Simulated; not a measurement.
# Meshes and cutoff for the phonons of RbCl (Fm-3m), part 3 of 3

How do the frequencies of RbCl (Fm-3m) move with q mesh, k mesh and cutoff?

DFT PBE, scalar-relativistic, plane waves, PAW.

So far. Step 11 (Another k mesh, q mesh 2×2×2): The highest optical mode at the zone centre (no LO-TO term) is 101.7 cm⁻¹, +0.0 cm⁻¹ against the base run. Step 12 (Another k mesh, k-mesh 12×12×12, q mesh 2×2×2): The highest optical mode at the zone centre (no LO-TO term) is 101.7 cm⁻¹, +0.0 cm⁻¹ against the base run. The relaxed cell has a = 6.698 Å (conventional setting).

The database entry behind the starting cell differs from later determinations by our own check (about 0.5 % short), so it need not match the best structure at ambient conditions.

**14. Another cutoff, cutoff 170 eV, q mesh 2×2×2**

The cutoff is set to 170 eV on a small fixed q mesh.

Contents of input.yaml:

```yaml
crystal:
  lattice:
    - [0.0, 3.349126005, 3.349126005]
    - [3.349126005, 0.0, 3.349126005]
    - [3.349126005, 3.349126005, 0.0]
  atoms:
    - { symbol: Rb, position: [0.0, 0.0, 0.0] }
    - { symbol: Cl, position: [0.5, 0.5, 0.5] }
kpoints:
  mp_grid: { grid: [8, 8, 8] }
hamiltonian:
  xc: pbe
scf:
  occupations: { method: fixed }
output:
  eigenvalues: true
phonons:
  method: dfpt
  qmesh: [2, 2, 2]
  temperatures: { t_max: 1000, t_step: 50 }
  qpath:
    path:
      - [[0.0, 0.0, 0.0], [0.5, 0.0, 0.5], [0.625, 0.25, 0.625]]
      - [[0.375, 0.375, 0.75], [0.0, 0.0, 0.0], [0.5, 0.5, 0.5], [0.5, 0.25, 0.75], [0.5, 0.0, 0.5]]
    npoints: 10
basis:
  ecutwfc: 170
```

Command:

```bash
$ dft run input.yaml --threads 4 --pin off --max-ram 7168MiB --backend cpu --events-out ev --progress --plain --runs-dir out
```

Numbers of over 12 decimals in the logs are rounded to 6 here.

What it wrote:

```text
Warning: basis.ecutwfc = 170 eV is below the records' recommended 420 eV, and the density's cutoff is lower with it unless basis.ecutrho_ratio is high enough to keep the records' density cutoff: compare with a run at a higher cutoff
[...]
Crystal: 2 atoms, lattice volume = 75.132 Å³
Basis set: ecut = 170 eV, 339 PW (Γ), exchange–correlation on 48×48×48 points (8 copies of the dense FFT grid, shifted against one another)
Bands: 12, of which v1, the nominal top of the filled ones, is band 8 counted from 1 (7 counted from 0)
Symmetry: 48 space group operations
k-points: 29 of 512
[...]
SCF iter   1: F=—  HF=-4349.430459 eV  |F-HF|=—  |Δ(HF+E_count)|=         —  Δρ=1.68e-2  dr2=9.04e-2  ethr=1.77e-3  ⟨swp⟩=5.0  Hψ=1750  notcnv=0  defer=47
[...]
SCF iter   8: F=-4349.423165 eV  HF=-4349.423165 eV  |F-HF|=2.73e-12  |Δ(HF+E_count)|=  1.06e-10  Δρ=9.59e-9  dr2=5.45e-14  ethr=1.00e-12  ⟨swp⟩=7.0  Hψ=1883  notcnv=0
SCF 1 converged in 8 iterations: F = -4349.423165 eV  dr2 = 5.45e-14
[...]
k-points: 59 of 512 (irreducible under 8 space group operations, time reversal used)
[...]
SCF iter   4: F=-4349.423165 eV  HF=-4349.423165 eV  |F-HF|=4.82e-11  |Δ(HF+E_count)|=  5.09e-11  Δρ=2.50e-7  dr2=7.43e-11  ethr=1.00e-12  ⟨swp⟩=4.0  Hψ=2908  notcnv=0
SCF 2 converged in 4 iterations: F = -4349.423165 eV  dr2 = 7.43e-11
[...]
SCF converged after 8 iterations
Free energy (F): -4349.423165 eV
[...]
Internal energy: -4349.423165 eV  (E = F + TS)
E sigma→0 (E₀):  -4349.423165 eV
Fermi energy:    0.764871 eV
[...]
--- Band table (eV; the first three rows and the last of 29) ---
  k-point 0: bands = [... 4 lower, -7.4367, 0.7649, 0.7649, 0.7649, 5.4702, 8.7099, 8.7099, 8.7099]
  k-point 1: bands = [... 4 lower, -7.4543, 0.5751, 0.6940, 0.6940, 5.8183, 8.5664, 8.8829, 8.8829]
  k-point 2: bands = [... 4 lower, -7.4665, 0.2544, 0.5725, 0.5725, 6.6805, 8.4096, 9.4070, 9.4070]
  k-point 28: bands = [... 4 lower, -7.4667, 0.3051, 0.4584, 0.4584, 8.3024, 8.3024, 9.7833, 9.8291]
[...]
ASR residual: 4.399e-5 → 0.000e0 eV/Å²; symmetrization residual: 4.163e-7 eV/Å²
  ASR residual per site (eV/Å²): 4.81e-6 4.40e-5
  Γ frequencies (cm⁻¹): 0.00 0.00 0.00 110.87 110.87 110.87
  Unit cell's response to a homogeneous field, on a k mesh of 8×8×8: 1 representative field direction (Σ response iterations 8)
  ε∞ (high-frequency dielectric tensor):
        2.291237    -0.000000    -0.000000
        0.000000     2.291237    -0.000000
        0.000000    -0.000000     2.291237
  ε⁰ (static dielectric tensor): not given — the deck does not say what the cell's rigid motions are, and on a molecule in a box or a wire the rigid rotations would enter the sum over the modes at Γ. For a crystal or a slab, whose only rigid motions are the translations, set phonons.rigid_motions: translations.
  Born effective charges Z* (e; rows j = field, columns β = displacement):
    site 0:
         1.17041   -0.00000    0.00000
         0.00000    1.17041    0.00000
         0.00000   -0.00000    1.17041
    site 1:
        -1.17041    0.00000    0.00000
         0.00000   -1.17041   -0.00000
         0.00000    0.00000   -1.17041
  Z* charge neutrality: 1.741e-6 e pre-enforcement
[...]
optical modes at Γ without the LO–TO term, one row a degenerate level:
      ω (cm⁻¹)  modes    IR ((D/Å)²/amu)
        110.87      3             3.7838
  optical modes at Γ + LO–TO along q̂ = [1.0000, 0.0000, 0.0000]:
      ω (cm⁻¹)  modes    IR ((D/Å)²/amu)
        110.87      2             2.5225
        167.09      1             1.2613
  optical modes at Γ + LO–TO along q̂ = [0.0000, 1.0000, 0.0000]:
      ω (cm⁻¹)  modes    IR ((D/Å)²/amu)
        110.87      2             2.5225
        167.09      1             1.2613
  optical modes at Γ + LO–TO along q̂ = [0.0000, 0.0000, 1.0000]:
      ω (cm⁻¹)  modes    IR ((D/Å)²/amu)
        110.87      2             2.5225
        167.09      1             1.2613
--- Phonons (arbitrary-q DFPT): 3 irreducible q on the 2×2×2 mesh ---
[...]
interpolated dispersion: 63 rows × 6 modes
[...]
```

It took 6.5 s on 4 threads of Arm Neoverse V2, shared host; peak memory 0.4 GiB; 22 s of CPU time.

The run finished; it serves as a test, and its numbers are not taken as the result.

**15. Another cutoff, cutoff 230 eV, q mesh 2×2×2**

The cutoff is set to 230 eV on a small fixed q mesh.

input.yaml: that of step 14 with these lines changed.

```diff
@@ -26,2 +26,2 @@
 basis:
-  ecutwfc: 170
+  ecutwfc: 230
```

What it wrote:

```text
[...]
Crystal: 2 atoms, lattice volume = 75.132 Å³
Basis set: ecut = 230 eV, 609 PW (Γ), exchange–correlation on 48×48×48 points (8 copies of the dense FFT grid, shifted against one another)
Bands: 12, of which v1, the nominal top of the filled ones, is band 8 counted from 1 (7 counted from 0)
Symmetry: 48 space group operations
k-points: 29 of 512
[...]
SCF iter   1: F=—  HF=-4350.607110 eV  |F-HF|=—  |Δ(HF+E_count)|=         —  Δρ=4.20e-3  dr2=3.58e-3  ethr=1.77e-3  ⟨swp⟩=5.1  Hψ=1827  notcnv=0  defer=53
[...]
SCF iter   7: F=-4350.609124 eV  HF=-4350.609124 eV  |F-HF|=2.73e-12  |Δ(HF+E_count)|=  2.65e-10  Δρ=7.13e-8  dr2=3.38e-12  ethr=1.00e-12  ⟨swp⟩=8.1  Hψ=2078  notcnv=0
SCF 1 converged in 7 iterations: F = -4350.609124 eV  dr2 = 3.38e-12
[...]
k-points: 59 of 512 (irreducible under 8 space group operations, time reversal used)
[...]
SCF iter   5: F=-4350.609124 eV  HF=-4350.609124 eV  |F-HF|=3.18e-11  |Δ(HF+E_count)|=  1.64e-11  Δρ=2.22e-7  dr2=4.45e-11  ethr=1.00e-12  ⟨swp⟩=4.9  Hψ=2302  notcnv=0
SCF 2 converged in 5 iterations: F = -4350.609124 eV  dr2 = 4.45e-11
[...]
SCF converged after 7 iterations
Free energy (F): -4350.609124 eV
[...]
Internal energy: -4350.609124 eV  (E = F + TS)
E sigma→0 (E₀):  -4350.609124 eV
Fermi energy:    0.670093 eV
[...]
--- Band table (eV; the first three rows and the last of 29) ---
  k-point 0: bands = [... 4 lower, -7.4382, 0.6701, 0.6701, 0.6701, 5.5000, 8.6186, 8.6186, 8.6186]
  k-point 1: bands = [... 4 lower, -7.4347, 0.5370, 0.6299, 0.6299, 5.8439, 8.5001, 8.8054, 8.8054]
  k-point 2: bands = [... 4 lower, -7.4297, 0.2376, 0.5215, 0.5215, 6.7050, 8.3712, 9.3357, 9.3357]
  k-point 28: bands = [... 4 lower, -7.4307, 0.2795, 0.4343, 0.4343, 8.2601, 8.2601, 9.7441, 9.7958]
[...]
ASR residual: 2.741e-4 → 0.000e0 eV/Å²; symmetrization residual: 3.413e-7 eV/Å²
  ASR residual per site (eV/Å²): 2.74e-4 7.18e-5
  Γ frequencies (cm⁻¹): 0.00 0.00 0.00 100.83 100.83 100.83
[...]
ε∞ (high-frequency dielectric tensor):
        2.281269    -0.000000    -0.000000
        0.000000     2.281269    -0.000000
        0.000000     0.000000     2.281269
[...]
Born effective charges Z* (e; rows j = field, columns β = displacement):
    site 0:
         1.16495    0.00000   -0.00000
         0.00000    1.16495    0.00000
         0.00000   -0.00000    1.16495
    site 1:
        -1.16495   -0.00000    0.00000
         0.00000   -1.16495   -0.00000
         0.00000    0.00000   -1.16495
  Z* charge neutrality: 1.034e-4 e pre-enforcement
[...]
optical modes at Γ without the LO–TO term, one row a degenerate level:
      ω (cm⁻¹)  modes    IR ((D/Å)²/amu)
        100.83      3             3.7486
  optical modes at Γ + LO–TO along q̂ = [1.0000, 0.0000, 0.0000]:
      ω (cm⁻¹)  modes    IR ((D/Å)²/amu)
        100.83      2             2.4991
        160.36      1             1.2495
  optical modes at Γ + LO–TO along q̂ = [0.0000, 1.0000, 0.0000]:
      ω (cm⁻¹)  modes    IR ((D/Å)²/amu)
        100.83      2             2.4991
        160.36      1             1.2495
  optical modes at Γ + LO–TO along q̂ = [0.0000, 0.0000, 1.0000]:
      ω (cm⁻¹)  modes    IR ((D/Å)²/amu)
        100.83      2             2.4991
        160.36      1             1.2495
--- Phonons (arbitrary-q DFPT): 3 irreducible q on the 2×2×2 mesh ---
[...]
interpolated dispersion: 63 rows × 6 modes
[...]
```

The job ended after 6.5 s (4 threads; peak memory 0.49 GiB).

The run finished; it serves as a test, and its numbers are not taken as the result.

**16. Another cutoff, cutoff 290 eV, q mesh 2×2×2**

The cutoff is set to 290 eV on a small fixed q mesh.

input.yaml: that of step 15 with these lines changed.

```diff
@@ -26,2 +26,2 @@
 basis:
-  ecutwfc: 230
+  ecutwfc: 290
```

What it wrote:

```text
[...]
Crystal: 2 atoms, lattice volume = 75.132 Å³
Basis set: ecut = 290 eV, 869 PW (Γ), exchange–correlation on 54×54×54 points (8 copies of the dense FFT grid, shifted against one another)
Bands: 12, of which v1, the nominal top of the filled ones, is band 8 counted from 1 (7 counted from 0)
Symmetry: 48 space group operations
k-points: 29 of 512
[...]
SCF iter   1: F=—  HF=-4350.749812 eV  |F-HF|=—  |Δ(HF+E_count)|=         —  Δρ=1.05e-3  dr2=1.91e-4  ethr=1.77e-3  ⟨swp⟩=5.8  Hψ=1913  notcnv=0  defer=56
[...]
SCF iter   8: F=-4350.750293 eV  HF=-4350.750293 eV  |F-HF|=0.00e0  |Δ(HF+E_count)|=  5.09e-11  Δρ=7.10e-9  dr2=3.55e-14  ethr=1.00e-12  ⟨swp⟩=8.0  Hψ=2047  notcnv=0
SCF 1 converged in 8 iterations: F = -4350.750293 eV  dr2 = 3.55e-14
[...]
k-points: 59 of 512 (irreducible under 8 space group operations, time reversal used)
[...]
SCF iter   5: F=-4350.750293 eV  HF=-4350.750293 eV  |F-HF|=3.91e-11  |Δ(HF+E_count)|=  2.82e-11  Δρ=3.48e-7  dr2=7.35e-11  ethr=1.00e-12  ⟨swp⟩=5.2  Hψ=2624  notcnv=0
SCF 2 converged in 5 iterations: F = -4350.750293 eV  dr2 = 7.35e-11
[...]
SCF converged after 8 iterations
Free energy (F): -4350.750293 eV
[...]
Internal energy: -4350.750293 eV  (E = F + TS)
E sigma→0 (E₀):  -4350.750293 eV
Fermi energy:    0.664621 eV
[...]
--- Band table (eV; the first three rows and the last of 29) ---
  k-point 0: bands = [... 4 lower, -7.4340, 0.6646, 0.6646, 0.6646, 5.5000, 8.6105, 8.6105, 8.6105]
  k-point 1: bands = [... 4 lower, -7.4317, 0.5252, 0.6193, 0.6193, 5.8428, 8.4909, 8.7947, 8.7947]
  k-point 2: bands = [... 4 lower, -7.4262, 0.2300, 0.5133, 0.5133, 6.7030, 8.3640, 9.3253, 9.3253]
  k-point 28: bands = [... 4 lower, -7.4273, 0.2712, 0.4292, 0.4292, 8.2505, 8.2505, 9.7349, 9.7884]
[...]
ASR residual: 3.838e-5 → 0.000e0 eV/Å²; symmetrization residual: 2.649e-6 eV/Å²
  ASR residual per site (eV/Å²): 3.84e-5 3.62e-5
  Γ frequencies (cm⁻¹): 0.00 0.00 0.00 102.06 102.06 102.06
[...]
ε∞ (high-frequency dielectric tensor):
        2.280028     0.000000    -0.000000
        0.000000     2.280028    -0.000000
       -0.000000    -0.000000     2.280028
[...]
Born effective charges Z* (e; rows j = field, columns β = displacement):
    site 0:
         1.16626    0.00000   -0.00000
        -0.00000    1.16626   -0.00000
        -0.00000   -0.00000    1.16626
    site 1:
        -1.16626   -0.00000    0.00000
         0.00000   -1.16626    0.00000
         0.00000    0.00000   -1.16626
  Z* charge neutrality: 1.195e-5 e pre-enforcement
[...]
optical modes at Γ without the LO–TO term, one row a degenerate level:
      ω (cm⁻¹)  modes    IR ((D/Å)²/amu)
        102.06      3             3.7571
  optical modes at Γ + LO–TO along q̂ = [1.0000, 0.0000, 0.0000]:
      ω (cm⁻¹)  modes    IR ((D/Å)²/amu)
        102.06      2             2.5047
        161.27      1             1.2524
  optical modes at Γ + LO–TO along q̂ = [0.0000, 1.0000, 0.0000]:
      ω (cm⁻¹)  modes    IR ((D/Å)²/amu)
        102.06      2             2.5047
        161.27      1             1.2524
  optical modes at Γ + LO–TO along q̂ = [0.0000, 0.0000, 1.0000]:
      ω (cm⁻¹)  modes    IR ((D/Å)²/amu)
        102.06      2             2.5047
        161.27      1             1.2524
--- Phonons (arbitrary-q DFPT): 3 irreducible q on the 2×2×2 mesh ---
[...]
interpolated dispersion: 63 rows × 6 modes
[...]
```

It took 11 s on 4 threads; peak memory 0.5 GiB.

The run finished; it serves as a test, and its numbers are not taken as the result.

**17. Another cutoff, cutoff 360 eV, q mesh 2×2×2**

The cutoff is set to 360 eV on a small fixed q mesh.

input.yaml: that of step 16 with these lines changed.

```diff
@@ -26,2 +26,2 @@
 basis:
-  ecutwfc: 290
+  ecutwfc: 360
```

What it wrote:

```text
[...]
Crystal: 2 atoms, lattice volume = 75.132 Å³
Basis set: ecut = 360 eV, 1211 PW (Γ), exchange–correlation on 60×60×60 points (8 copies of the dense FFT grid, shifted against one another)
Bands: 12, of which v1, the nominal top of the filled ones, is band 8 counted from 1 (7 counted from 0)
Symmetry: 48 space group operations
k-points: 29 of 512
[...]
optical modes at Γ + LO–TO along q̂ = [0.0000, 1.0000, 0.0000]:
      ω (cm⁻¹)  modes    IR ((D/Å)²/amu)
        101.63      2             2.5040
        160.99      1             1.2520
  optical modes at Γ + LO–TO along q̂ = [0.0000, 0.0000, 1.0000]:
      ω (cm⁻¹)  modes    IR ((D/Å)²/amu)
        101.63      2             2.5040
        160.99      1             1.2520
--- Phonons (arbitrary-q DFPT): 3 irreducible q on the 2×2×2 mesh ---
[...]
interpolated dispersion: 63 rows × 6 modes
[...]
[key lines of the parts left out:]
SCF converged after 7 iterations
Free energy (F): -4350.764430 eV
Fermi energy:    0.664125 eV
```

Run time: 12 s. Hardware: 4 threads; peak memory 0.58 GiB.

Frequencies (cm⁻¹) solved at each irreducible wavevector; negative means imaginary. Frequencies by wavevector, by row:

```tsv
q in reciprocal lattice units	star	mode 1	mode 2	mode 3	mode 4	mode 5	mode 6
0 0 0	1	0	0	0	101.6	101.6	101.6
0 0 -0.5	4	58.5	58.5	93.9	95.1	95.1	135.2
0 -0.5 -0.5	3	42.1	42.1	73.6	105.9	105.9	116.1
```

The highest optical mode at the zone centre (no LO-TO term) is 101.6 cm⁻¹, -0.1 cm⁻¹ against the base run.

**18. Another cutoff, cutoff 550 eV, q mesh 2×2×2**

The cutoff is set to 550 eV on a small fixed q mesh.

input.yaml: that of step 17 with these lines changed.

```diff
@@ -26,2 +26,2 @@
 basis:
-  ecutwfc: 360
+  ecutwfc: 550
```

What it wrote:

```text
[...]
Crystal: 2 atoms, lattice volume = 75.132 Å³
Basis set: ecut = 550 eV, 2229 PW (Γ), exchange–correlation on 80×80×80 points (8 copies of the dense FFT grid, shifted against one another)
Bands: 12, of which v1, the nominal top of the filled ones, is band 8 counted from 1 (7 counted from 0)
Symmetry: 48 space group operations
k-points: 29 of 512
[...]
optical modes at Γ + LO–TO along q̂ = [0.0000, 1.0000, 0.0000]:
      ω (cm⁻¹)  modes    IR ((D/Å)²/amu)
        101.68      2             2.5042
        161.02      1             1.2521
  optical modes at Γ + LO–TO along q̂ = [0.0000, 0.0000, 1.0000]:
      ω (cm⁻¹)  modes    IR ((D/Å)²/amu)
        101.68      2             2.5042
        161.02      1             1.2521
--- Phonons (arbitrary-q DFPT): 3 irreducible q on the 2×2×2 mesh ---
[...]
interpolated dispersion: 63 rows × 6 modes
[...]
[key lines of the parts left out:]
SCF converged after 8 iterations
Free energy (F): -4350.765182 eV
Fermi energy:    0.664045 eV
```

The job ended after 24 s (4 threads; peak memory 0.8 GiB; 92 s of CPU time).

Frequencies (cm⁻¹) solved at each irreducible wavevector; negative means imaginary. Frequencies by wavevector, by row:

```tsv
q in reciprocal lattice units	star	mode 1	mode 2	mode 3	mode 4	mode 5	mode 6
0 0 0	1	0	0	0	101.7	101.7	101.7
0 0 -0.5	4	58.5	58.5	93.9	95.1	95.1	135.3
0 -0.5 -0.5	3	42.1	42.1	73.6	106	106	116.1
```

The highest optical mode at the zone centre (no LO-TO term) is 101.7 cm⁻¹, +0.0 cm⁻¹ against the base run.

**19. Results**

```json
{
  "mean frequency, q mesh 2×2×2": "84.8 cm⁻¹",
  "mean frequency, q mesh 3×3×3": "84.8 cm⁻¹",
  "mean frequency, q mesh 6×6×6": "84.8 cm⁻¹",
  "highest optical mode at the zone centre (no LO-TO term), k-mesh 2×2×2": "96.1 cm⁻¹",
  "highest optical mode at the zone centre (no LO-TO term), k-mesh 4×4×4": "102 cm⁻¹",
  "highest optical mode at the zone centre (no LO-TO term), k-mesh 6×6×6": "102 cm⁻¹",
  "highest optical mode at the zone centre (no LO-TO term), k-mesh 8×8×8": "102 cm⁻¹",
  "highest optical mode at the zone centre (no LO-TO term), k-mesh 12×12×12": "102 cm⁻¹",
  "highest optical mode at the zone centre (no LO-TO term), cutoff 170 eV": "111 cm⁻¹",
  "highest optical mode at the zone centre (no LO-TO term), cutoff 230 eV": "101 cm⁻¹",
  "highest optical mode at the zone centre (no LO-TO term), cutoff 290 eV": "102 cm⁻¹",
  "highest optical mode at the zone centre (no LO-TO term), cutoff 360 eV": "102 cm⁻¹",
  "highest optical mode at the zone centre (no LO-TO term), cutoff 550 eV": "102 cm⁻¹"
}
```

Over the whole q mesh series, coarse runs included, the mean frequency runs from 84.8 to 84.9 cm⁻¹; from 2×2×2 on it stays within 0.1 cm⁻¹ of the finest run (6×6×6), against a tolerance of 1.0. The k mesh changes along this series too, so part of the change is its. Over the whole k mesh series, coarse runs included, the lowest mode on the q mesh (acoustic modes at Γ apart) runs from 38.6 to 42.1 cm⁻¹; from 4×4×4 on all solved modes stay within 0.1 cm⁻¹ of the finest run (12×12×12), against a tolerance of 1.4. Over the whole cutoff series, coarse runs included, the lowest mode on the q mesh (acoustic modes at Γ apart) runs from 41.3 to 42.2 cm⁻¹; from 290 eV on all solved modes stay within 0.4 cm⁻¹ of the finest run (550 eV), against a tolerance of 1.4. All runs share the cell relaxed at the base settings, which is not exactly at rest under another k mesh or cutoff. These are harmonic frequencies at zero temperature: anharmonic shifts, linewidths and thermal expansion are left out.

[Logs are printed without paths, hosts, clocks, repeated set-up lines and the standing remarks that a program may print on its own settings, such as how far it seeks lower states.]

[Hosts, paths, dates, database ids (printed as entryN), source tags and the programs' standing remarks are cut or masked in the printed files.]
